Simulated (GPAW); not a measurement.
# Angle-resolved view of monolayer GeSe, strain +3 %

Wanted: the bands by layer, the work function or ionisation potential, and valence spectra of monolayer GeSe, strain +3 %.

Calculated with GPAW 26.7.0; DFT, PBEsol, PAW datasets of GPAW, plane waves, scalar-relativistic.

**1. The starting structure**

The cell holds 4 atoms: 2 Ge and 2 Se. Its edges and angles: a = 3.935 Å, b = 4.511 Å, c = 17.784 Å, α = 90.0°, β = 90.0°, γ = 90.0°. It derives from GeSe. How the cell was made: sheets cut from a layered crystal; 1 sheet; biaxial strain (%): 3. Regions: L1, 2 atoms (1 Se and 1 Ge); L2, 2 atoms (1 Ge and 1 Se). Vacuum lies along c.

Structure file:

```cif
data_structure
_symmetry_space_group_name_H-M 'P 1'
_symmetry_Int_Tables_number 1
_cell_length_a 3.9346
_cell_length_b 4.5114
_cell_length_c 17.7838
_cell_angle_alpha 90.000
_cell_angle_beta 90.000
_cell_angle_gamma 90.000
_cell_volume 315.67
loop_
_atom_site_label
_atom_site_type_symbol
_atom_site_fract_x
_atom_site_fract_y
_atom_site_fract_z
_atom_site_occupancy
Ge1 Ge 0.25000 0.39400 0.57827 1
Se2 Se 0.75000 0.00300 0.56189 1
Se3 Se 0.25000 0.50300 0.43811 1
Ge4 Ge 0.75000 0.89400 0.42173 1
```

**2. Relaxation**

Levels and vacuum steps follow bond lengths, so the atoms are relaxed first.

Contents of run.py:

```python
import json
import numpy as np
from ase import Atoms
from ase.parallel import paropen
from gpaw import GPAW, PW, FermiDirac, Mixer, MixerDif, setup_paths
from ase.constraints import FixAtoms
from ase.optimize import BFGS

setup_paths.insert(0, '.')
atoms = Atoms(['Ge', 'Se', 'Se', 'Ge'],
              cell=[[3.9346, 0.0, 0.0], [0.0, 4.5114, 0.0], [0.0, 0.0, 17.78382]],
              scaled_positions=[[0.25, 0.394, 0.578268], [0.75, 0.003, 0.561887], [0.25, 0.503, 0.438113], [0.75, 0.894, 0.421732]],
              pbc=(True, True, True))
params = dict(mode=PW(420),
              xc='PBEsol',
              kpts={'size': (6, 6, 1), 'gamma': True},
              occupations=FermiDirac(0.02),
              nbands=-8,
              maxiter=200,
              txt='gs.txt',
              mixer=Mixer(0.05, 8, 80))
atoms.calc = calc = GPAW(**params)
opt = BFGS(atoms, trajectory='relax.traj', logfile='relax.log')
done = opt.run(fmax=0.03, steps=45)
atoms.get_potential_energy()
ef = calc.get_fermi_level()
nk, ns = len(calc.get_ibz_k_points()), calc.get_number_of_spins()
out = dict(free=atoms.get_potential_energy(force_consistent=True), ef=ef, nel=calc.get_number_of_electrons(), cell=atoms.cell[:], frac=atoms.get_scaled_positions(wrap=False),
           eig=[[calc.get_eigenvalues(k, s) for k in range(nk)] for s in range(ns)], forces=atoms.get_forces(apply_constraint=False), done=bool(done))
out['v'] = calc.get_electrostatic_potential().mean(axis=(0, 1))
with paropen('out.json', 'w') as f:
    json.dump(out, f, default=lambda a: a.tolist())
```

The run is started by

```bash
> gpaw-setup -f PBEsol Ge > setup.log
> gpaw-setup -f PBEsol Se > setup.log
> OMP_NUM_THREADS=1 mpirun -n 4 gpaw python run.py > run.log
```

Numbers of over 12 decimals in the logs are rounded to 6 here.

What it wrote:

```text
__  _  _
 | _ |_)|_||  |
 |__||  | ||/\| - 26.7.0

units:  Angstrom and eV
cores:  4
OpenMP: True

Versions:

Paths:

Git-hashes:

OMP_NUM_THREADS: 1

Environment variables:
  GPAW_CPUPY:          False
  GPAW_DEBUG:          False
  GPAW_MPI_BACKEND:    cgpaw
  GPAW_MPI_OPTIONS:    None
  GPAW_NO_C_EXTENSION: False
  GPAW_NO_GPU_MPI:     False
  GPAW_TRACE:          False
  GPAW_USE_GPUS:       False

Input parameters:
  mode=PW(ecut=420.0),
  kpts=MonkhorstPack(size=(6, 6, 1), gamma=True),
  maxiter=200,
  mixer=Pulay(name='pulay', nmaxold=8, beta=0.05, weight=80, sigma=0.015, g_ss=None),
  nbands=-8,
  occupations=Occupations(name='fermi-dirac', width=0.02, fixmagmom=False),
  xc=XC(name='PBEsol')

Diagonalizing LCAO Hamiltonian
Converting LCAO to pw mode
    .---------.
   /|         |
  / |         |
 *  |         |
 |  |         |
 |  |         |
 |  |         |
 |  |         |
 |  |         |
 |  |         |
 |  |         |
 |  |Ge       |
 |  |         |
 |  |    SeGe |
 |  |Se       |
 |  |         |
 |  |         |
 |  |         |
 |  |         |
 |  |         |
 |  |         |
 |  |         |
 |  .---------.
 | /         /
 |/         /
 *---------*

Atoms  # Å, Bohr magnetons
|   | symbol |        x |        y |         z |    initial magnetic moments |
|---|--------|----------|----------|-----------|-----------------------------|
| 0 |     Ge | 0.983650 | 1.777492 | 10.283814 | ( 0.0000,  0.0000,  0.0000) |
| 1 |     Se | 2.950950 | 0.013534 |  9.992497 | ( 0.0000,  0.0000,  0.0000) |
| 2 |     Se | 0.983650 | 2.269234 |  7.791323 | ( 0.0000,  0.0000,  0.0000) |
| 3 |     Ge | 2.950950 | 4.033192 |  7.500006 | ( 0.0000,  0.0000,  0.0000) |

Unit cell  # Å
| periodic |        x |        y |         z |   lengths |    angles |
|----------|----------|----------|-----------|-----------|-----------|
|      yes | 3.934600 | 0.000000 |  0.000000 |  3.934600 | 90.000000 |
|      yes | 0.000000 | 4.511400 |  0.000000 |  4.511400 | 90.000000 |
|      yes | 0.000000 | 0.000000 | 17.783820 | 17.783820 | 90.000000 |

Number of symmetries: 1
Symmetry operations  # r_c * U_cc + t_c -> r_c
|   | kind |            matrix            |
|---|------|------------------------------|
| 0 |  E   |  1, 0, 0,  0, 1, 0,  0, 0, 1 |

BZ-sampling:
  Number of BZ points: 36
  Number of IBZ points: 20

  Monkhorst-Pack size: [6, 6, 1]
  Monkhorst-Pack shift: [0.083333, 0.083333, 0.0]

K-points  # in reciprocal-cell coordinates
|     |                                coordinates |     weight |
|-----|--------------------------------------------|------------|
|   0 | (  0.00000000,   0.00000000,   0.00000000) | 0.02777778 |
|   1 | (  0.00000000,   0.16666667,   0.00000000) | 0.05555556 |
|   2 | (  0.00000000,   0.33333333,   0.00000000) | 0.05555556 |
|   3 | (  0.00000000,   0.50000000,   0.00000000) | 0.02777778 |
|   4 | (  0.16666667,  -0.33333333,   0.00000000) | 0.05555556 |
|   5 | (  0.16666667,  -0.16666667,   0.00000000) | 0.05555556 |
|   6 | (  0.16666667,   0.00000000,   0.00000000) | 0.05555556 |
|   7 | (  0.16666667,   0.16666667,   0.00000000) | 0.05555556 |
|   8 | (  0.16666667,   0.33333333,   0.00000000) | 0.05555556 |
|   9 | (  0.16666667,   0.50000000,   0.00000000) | 0.05555556 |
| ... |                                            |            |
|  19 | (  0.50000000,   0.50000000,   0.00000000) | 0.02777778 |

Plane wave coefficients: 6200
Cutoff: 420.0 eV

Spin-components: 1 (collinear spins)
Bands:           18
Projectors:      20
Spin-degeneracy: 2
Datatype:        complex128

  Storage: CPU
  Wave functions: 35_648_640 bytes (8_912_160 per core)
  Projectors: 45_551_040 bytes (11_387_760 per core)

Parallelization:
  kpt:    4
  domain: 1
  band:   1

Density:
  Valence electrons: 20.0
  Components: 1
  Grid points: [20 24 90]
  Charge: 0.0  # |e|

Potential:
  Grid points: [20 24 90]

species:
  Ge:
    name:    Germanium
    Z:       32.0
    valence: 4
    core:    28
    charge:  0.0  # [|e|]
    compensation charges:
      type: gauss
      rc: 0.32  # [Å]
      lmax: 2
    cutoffs:
      filter: 1.77  # [Å]
      core: 3.42  # [Å]
    projectors
    | kind |    occ | energy [eV] | rcut [Å] |
    |------|--------|-------------|----------|
    |   4s |  2.000 |     -11.738 |    1.005 |
    |   4p |  2.000 |      -3.898 |    1.005 |
    |    s |        |      15.473 |    1.005 |
    |    p |        |      23.314 |    1.005 |
    |    d |        |       0.000 |    1.005 |

    Using partial waves for Ge as LCAO basis

  Se:
    name:    Selenium
    Z:       34.0
    valence: 6
    core:    28
    charge:  0.0  # [|e|]
    compensation charges:
      type: gauss
      rc: 0.27  # [Å]
      lmax: 2
    cutoffs:
      filter: 1.77  # [Å]
      core: 2.67  # [Å]
    projectors
    | kind |    occ | energy [eV] | rcut [Å] |
    |------|--------|-------------|----------|
    |   4s |  2.000 |     -17.281 |    0.847 |
    |   4p |  4.000 |      -6.511 |    1.005 |
    |    s |        |       9.930 |    0.847 |
    |    p |        |      20.700 |    1.005 |
    |    d |        |       0.000 |    0.847 |

    Using partial waves for Se as LCAO basis

Reference energy: -246228.183087  # eV

eigensolver:
  PPCG
  Converge bands: occupied
  niter=2

density mixing:
  Pulay-Mixer
  Linear mixing parameters: 0.05
  Old densities: 8
  Fourier metric: weight=80, sigma=0.015

occupation numbers:
  Fermi-Dirac:
    width: 0.0200  # eV

poisson solver:
  ecut: 3360.0  # eV

xc functional:
  name: PBEsol with 2 nearest neighbor stencil

Initialization done in: 0.831 s

convergence criteria:
- Maximum [total energy] change in last 3 cyles: 0.0005 eV / valence electron
- Maximum integral of absolute [dens]ity change: 0.0001 electrons / valence electron
- Maximum integral of absolute [eigenst]ate change: 4e-08 eV^2 / valence electron
maximum number of iterations: 200

SCF iterations
|iter     |     time |      energy | eigst |  dens |
|---------|----------|-------------|-------|-------|
|iter:   1|       0s |  -18.213171 | -0.56 |       |
|iter:   2|       1s |  -18.166077 | -2.17 | -1.05 |
|iter:   3|       1s |  -18.001278 | -2.30 | -1.09 |
|iter:   4|       2s |  -17.996830 | -3.47 | -1.36 |
|iter:   5|       3s |  -17.980505 | -3.11 | -1.41 |
|iter:   6|       4s |  -17.979449 | -4.30 | -2.20 |
|iter:   7|       4s |  -17.978649c| -4.24 | -2.33 |
|iter:   8|       5s |  -17.978583c| -5.36 | -2.73 |
|iter:   9|       6s |  -17.978570c| -5.53 | -2.91 |
|iter:  10|       7s |  -17.978572c| -6.33 | -3.41 |
|iter:  11|       7s |  -17.978574c| -6.79 | -3.61 |
[...]
|iter:   8|      75s |  -18.058294c| -7.72c| -4.24c|

Converged in 8 steps
SCF loop duration: 5.455 s (0.682 s/step)
Energy contributions relative to reference atoms: (reference = -246228.183087)

Energy contributions:
  Kinetic:          23.163625
  Coulomb:         -24.664544
  Zero:             -0.125613
  External:          0.000000
  Xc:              -16.431763
  Entropy:          -0.000000
  Spinorbit:         0.000000
  ----------------------------
  Free energy:     -18.058294
  Extrapolated:    -18.058294

dipole moment: (0.000186, -10.096338, 0.000831)  # |e|*Ang

Fermi level: -1.014
Eigenvalues  # (at kpt = [0.000, 0.000, 0.000])
| band index |      eig [eV] | occ [0-2] |
|------------|---------------|-----------|
[...]
|        ... |               |           |
[...]
Gap: 1.534 eV
Transition (v -> c):
  (s=0, k=2, n=9, [0.00, 0.33, 0.00]) -> (s=0, k=2, n=10, [0.00, 0.33, 0.00])
No difference between direct/indirect transitions

Forces  # eV/Ang
|        x |        y |        z |
|----------|----------|----------|
[...]
Force computation time: 0.121  # s
    .---------.
   /|         |
  / |         |
 *  |         |
[...]
|  |Ge       |
 |  |    Se   |
 |  |      Ge |
 |  |Se       |
[...]
|  .---------.
 | /         /
 |/         /
 *---------*

Atoms  # Å, Bohr magnetons
|   | symbol |        x |        y |         z |    initial magnetic moments |
|---|--------|----------|----------|-----------|-----------------------------|
| 0 |     Ge | 0.983650 | 1.764436 | 10.114511 | ( 0.0000,  0.0000,  0.0000) |
| 1 |     Se | 2.950950 | 0.025007 | 10.124181 | ( 0.0000,  0.0000,  0.0000) |
| 2 |     Se | 0.983650 | 2.280710 |  7.659610 | ( 0.0000,  0.0000,  0.0000) |
| 3 |     Ge | 2.950950 | 4.020136 |  7.669273 | ( 0.0000,  0.0000,  0.0000) |

Unit cell  # Å
| periodic |        x |        y |         z |   lengths |    angles |
|----------|----------|----------|-----------|-----------|-----------|
|      yes | 3.934600 | 0.000000 |  0.000000 |  3.934600 | 90.000000 |
|      yes | 0.000000 | 4.511400 |  0.000000 |  4.511400 | 90.000000 |
|      yes | 0.000000 | 0.000000 | 17.783820 | 17.783820 | 90.000000 |

Initialization done in: 0.206 s

convergence criteria:
- Maximum [total energy] change in last 3 cyles: 0.0005 eV / valence electron
- Maximum integral of absolute [dens]ity change: 0.0001 electrons / valence electron
- Maximum integral of absolute [eigenst]ate change: 4e-08 eV^2 / valence electron
maximum number of iterations: 200

SCF iterations
|iter     |     time |      energy | eigst |  dens |
|---------|----------|-------------|-------|-------|
|iter:   1|      76s |  -18.059396c| -4.18 |       |
[...]
|iter:   4|      78s |  -18.059181c| -6.53 | -3.44 |
|iter:   5|      79s |  -18.059178c| -7.03 | -3.58 |
|iter:   6|      80s |  -18.059176c| -7.86c| -3.84 |
|iter:   7|      80s |  -18.059176c| -7.87c| -4.09c|

Converged in 7 steps
SCF loop duration: 5.072 s (0.725 s/step)
Energy contributions relative to reference atoms: (reference = -246228.183087)

Energy contributions:
  Kinetic:          22.999793
  Coulomb:         -24.525056
  Zero:             -0.125555
  External:          0.000000
  Xc:              -16.408357
  Entropy:          -0.000000
  Spinorbit:         0.000000
  ----------------------------
  Free energy:     -18.059176
  Extrapolated:    -18.059176

dipole moment: (0.000668, -10.132177, 0.002965)  # |e|*Ang

Fermi level: -1.014
Eigenvalues  # (at kpt = [0.000, 0.000, 0.000])
| band index |      eig [eV] | occ [0-2] |
|------------|---------------|-----------|
[...]
|        ... |               |           |
[...]
Gap: 1.534 eV
Transition (v -> c):
  (s=0, k=2, n=9, [0.00, 0.33, 0.00]) -> (s=0, k=2, n=10, [0.00, 0.33, 0.00])
No difference between direct/indirect transitions

Forces  # eV/Ang
|        x |        y |        z |
|----------|----------|----------|
| -0.00000 |  0.02853 |  0.02179 |  # Ge   0
|  0.00000 | -0.03207 |  0.01618 |  # Se   1
| -0.00000 | -0.03220 | -0.01508 |  # Se   2
| -0.00000 |  0.02865 | -0.02026 |  # Ge   3

Force computation time: 0.123  # s
    .---------.
   /|         |
  / |         |
 *  |         |
[...]
|  |         |
 |  |Ge       |
 |  |    Se   |
 |  |      Ge |
 |  |Se       |
 |  |         |
 |  |         |
 |  |         |
 |  |         |
 |  |         |
 |  |         |
 |  |         |
 |  .---------.
 | /         /
 |/         /
 *---------*

Atoms  # Å, Bohr magnetons
|   | symbol |        x |        y |         z |    initial magnetic moments |
|---|--------|----------|----------|-----------|-----------------------------|
| 0 |     Ge | 0.983650 | 1.768245 | 10.114475 | ( 0.0000,  0.0000,  0.0000) |
| 1 |     Se | 2.950950 | 0.021076 | 10.126320 | ( 0.0000,  0.0000,  0.0000) |
| 2 |     Se | 0.983650 | 2.276775 |  7.657493 | ( 0.0000,  0.0000,  0.0000) |
| 3 |     Ge | 2.950950 | 4.023947 |  7.669338 | ( 0.0000,  0.0000,  0.0000) |

Unit cell  # Å
| periodic |        x |        y |         z |   lengths |    angles |
|----------|----------|----------|-----------|-----------|-----------|
|      yes | 3.934600 | 0.000000 |  0.000000 |  3.934600 | 90.000000 |
|      yes | 0.000000 | 4.511400 |  0.000000 |  4.511400 | 90.000000 |
|      yes | 0.000000 | 0.000000 | 17.783820 | 17.783820 | 90.000000 |

Initialization done in: 0.217 s

convergence criteria:
- Maximum [total energy] change in last 3 cyles: 0.0005 eV / valence electron
- Maximum integral of absolute [dens]ity change: 0.0001 electrons / valence electron
- Maximum integral of absolute [eigenst]ate change: 4e-08 eV^2 / valence electron
maximum number of iterations: 200

SCF iterations
|iter     |     time |      energy | eigst |  dens |
|---------|----------|-------------|-------|-------|
|iter:   1|      81s |  -18.059948c| -4.32 |       |
|iter:   2|      82s |  -18.059842c| -5.95 | -2.74 |
|iter:   3|      83s |  -18.059493c| -4.99 | -2.80 |
|iter:   4|      84s |  -18.059460c| -6.42 | -3.29 |
|iter:   5|      84s |  -18.059448c| -6.92 | -3.54 |
|iter:   6|      85s |  -18.059441c| -6.76 | -3.63 |
|iter:   7|      86s |  -18.059439c| -7.31 | -3.80 |
|iter:   8|      86s |  -18.059439c| -8.15c| -4.38c|

Converged in 8 steps
SCF loop duration: 5.483 s (0.685 s/step)
Energy contributions relative to reference atoms: (reference = -246228.183087)

Energy contributions:
  Kinetic:          22.549549
  Coulomb:         -24.146587
  Zero:             -0.125434
  External:          0.000000
  Xc:              -16.336968
  Entropy:          -0.000000
  Spinorbit:         0.000000
  ----------------------------
  Free energy:     -18.059439
  Extrapolated:    -18.059439

dipole moment: (0.000406, -10.161023, 0.001837)  # |e|*Ang

Fermi level: -1.014
Eigenvalues  # (at kpt = [0.000, 0.000, 0.000])
| band index |      eig [eV] | occ [0-2] |
|------------|---------------|-----------|
[...]
|        ... |               |           |
[...]
|         10 |        -0.015 |     0.000 |
|         11 |         0.730 |     0.000 |
|         12 |         1.302 |     0.000 |
|         13 |         2.049 |     0.000 |
|         14 |         2.557 |     0.000 |
|         15 |         3.224 |     0.000 |
|         16 |         3.529 |     0.000 |
|         17 |         3.613 |     0.000 |

Gap: 1.526 eV
Transition (v -> c):
  (s=0, k=2, n=9, [0.00, 0.33, 0.00]) -> (s=0, k=12, n=10, [0.33, 0.00, 0.00])
Direct/indirect transitions are different
Direct gap: 1.538 eV
Transition at: (s=0, k=2, n=9, [0.00, 0.33, 0.00])

Forces  # eV/Ang
|        x |        y |        z |
|----------|----------|----------|
|  0.00000 |  0.00059 |  0.00877 |  # Ge   0
|  0.00000 | -0.00384 |  0.01009 |  # Se   1
| -0.00000 | -0.00376 | -0.01010 |  # Se   2
| -0.00000 |  0.00055 | -0.00889 |  # Ge   3

Force computation time: 0.124  # s
```

It took 90 s on 4 MPI ranks of Arm Neoverse V2, shared host; 6 min of CPU time.

The steps of the relaxation:

```csv
step,energy less that of the first step (eV),largest force (eV/Å)
1,0.0000,0.5015
2,-0.0085,0.4531
3,-0.0429,0.2522
4,-0.0449,0.2074
5,-0.0484,0.1491
6,-0.0563,0.1959
7,-0.0655,0.2441
8,-0.0720,0.2105
9,-0.0763,0.1431
10,-0.0778,0.1149
11,-0.0797,0.0684
12,-0.0806,0.0359
13,-0.0809,0.0108
```

The atoms that moved most (Å):

| atom | dx | dy | dz | length |
| --- | --- | --- | --- | --- |
| Ge1 | 0.000 | -0.009 | -0.169 | 0.170 |
| Ge4 | 0.000 | -0.009 | 0.169 | 0.170 |
| Se3 | 0.000 | 0.008 | -0.134 | 0.134 |
| Se2 | 0.000 | 0.008 | 0.134 | 0.134 |

Final coordinates:

```cif
data_structure
_symmetry_space_group_name_H-M 'P 1'
_symmetry_Int_Tables_number 1
_cell_length_a 3.9346
_cell_length_b 4.5114
_cell_length_c 17.7838
_cell_angle_alpha 90.000
_cell_angle_beta 90.000
_cell_angle_gamma 90.000
_cell_volume 315.67
loop_
_atom_site_label
_atom_site_type_symbol
_atom_site_fract_x
_atom_site_fract_y
_atom_site_fract_z
_atom_site_occupancy
Ge1 Ge 0.25000 0.39195 0.56875 1
Se2 Se 0.75000 0.00467 0.56941 1
Se3 Se 0.25000 0.50467 0.43059 1
Ge4 Ge 0.75000 0.89195 0.43125 1
```

Numbers from this step:

| Quantity | Value |
| --- | --- |
| free energy | -18.06 eV |
| Fermi energy | -1.014 eV |
| gap on the k-mesh | 1.526 eV |
| ionisation potential, upper face | 4.963 eV |
| upper vacuum level less the lowest empty level (Kohn–Sham affinity) | 3.436 eV |
| ionisation potential, lower face | 4.963 eV |

The relaxation ends 20 meV an atom lower, with a reported largest force of 0.011 eV/Å.

[end of part 1 of 3]

[Logs are printed without paths, hosts, clocks, repeated set-up lines and the standing remarks that a program may print on its own settings, such as how far it seeks lower states.]

[Hosts, paths, dates, database ids (printed as entryN), source tags and the programs' standing remarks are cut or masked in the printed files.]

[Maps of the electrostatic potential energy from the unnamed code leave out the sawtooth potential of an applied field or a dipole correction, so their vacuum need not be flat; work functions include it.]
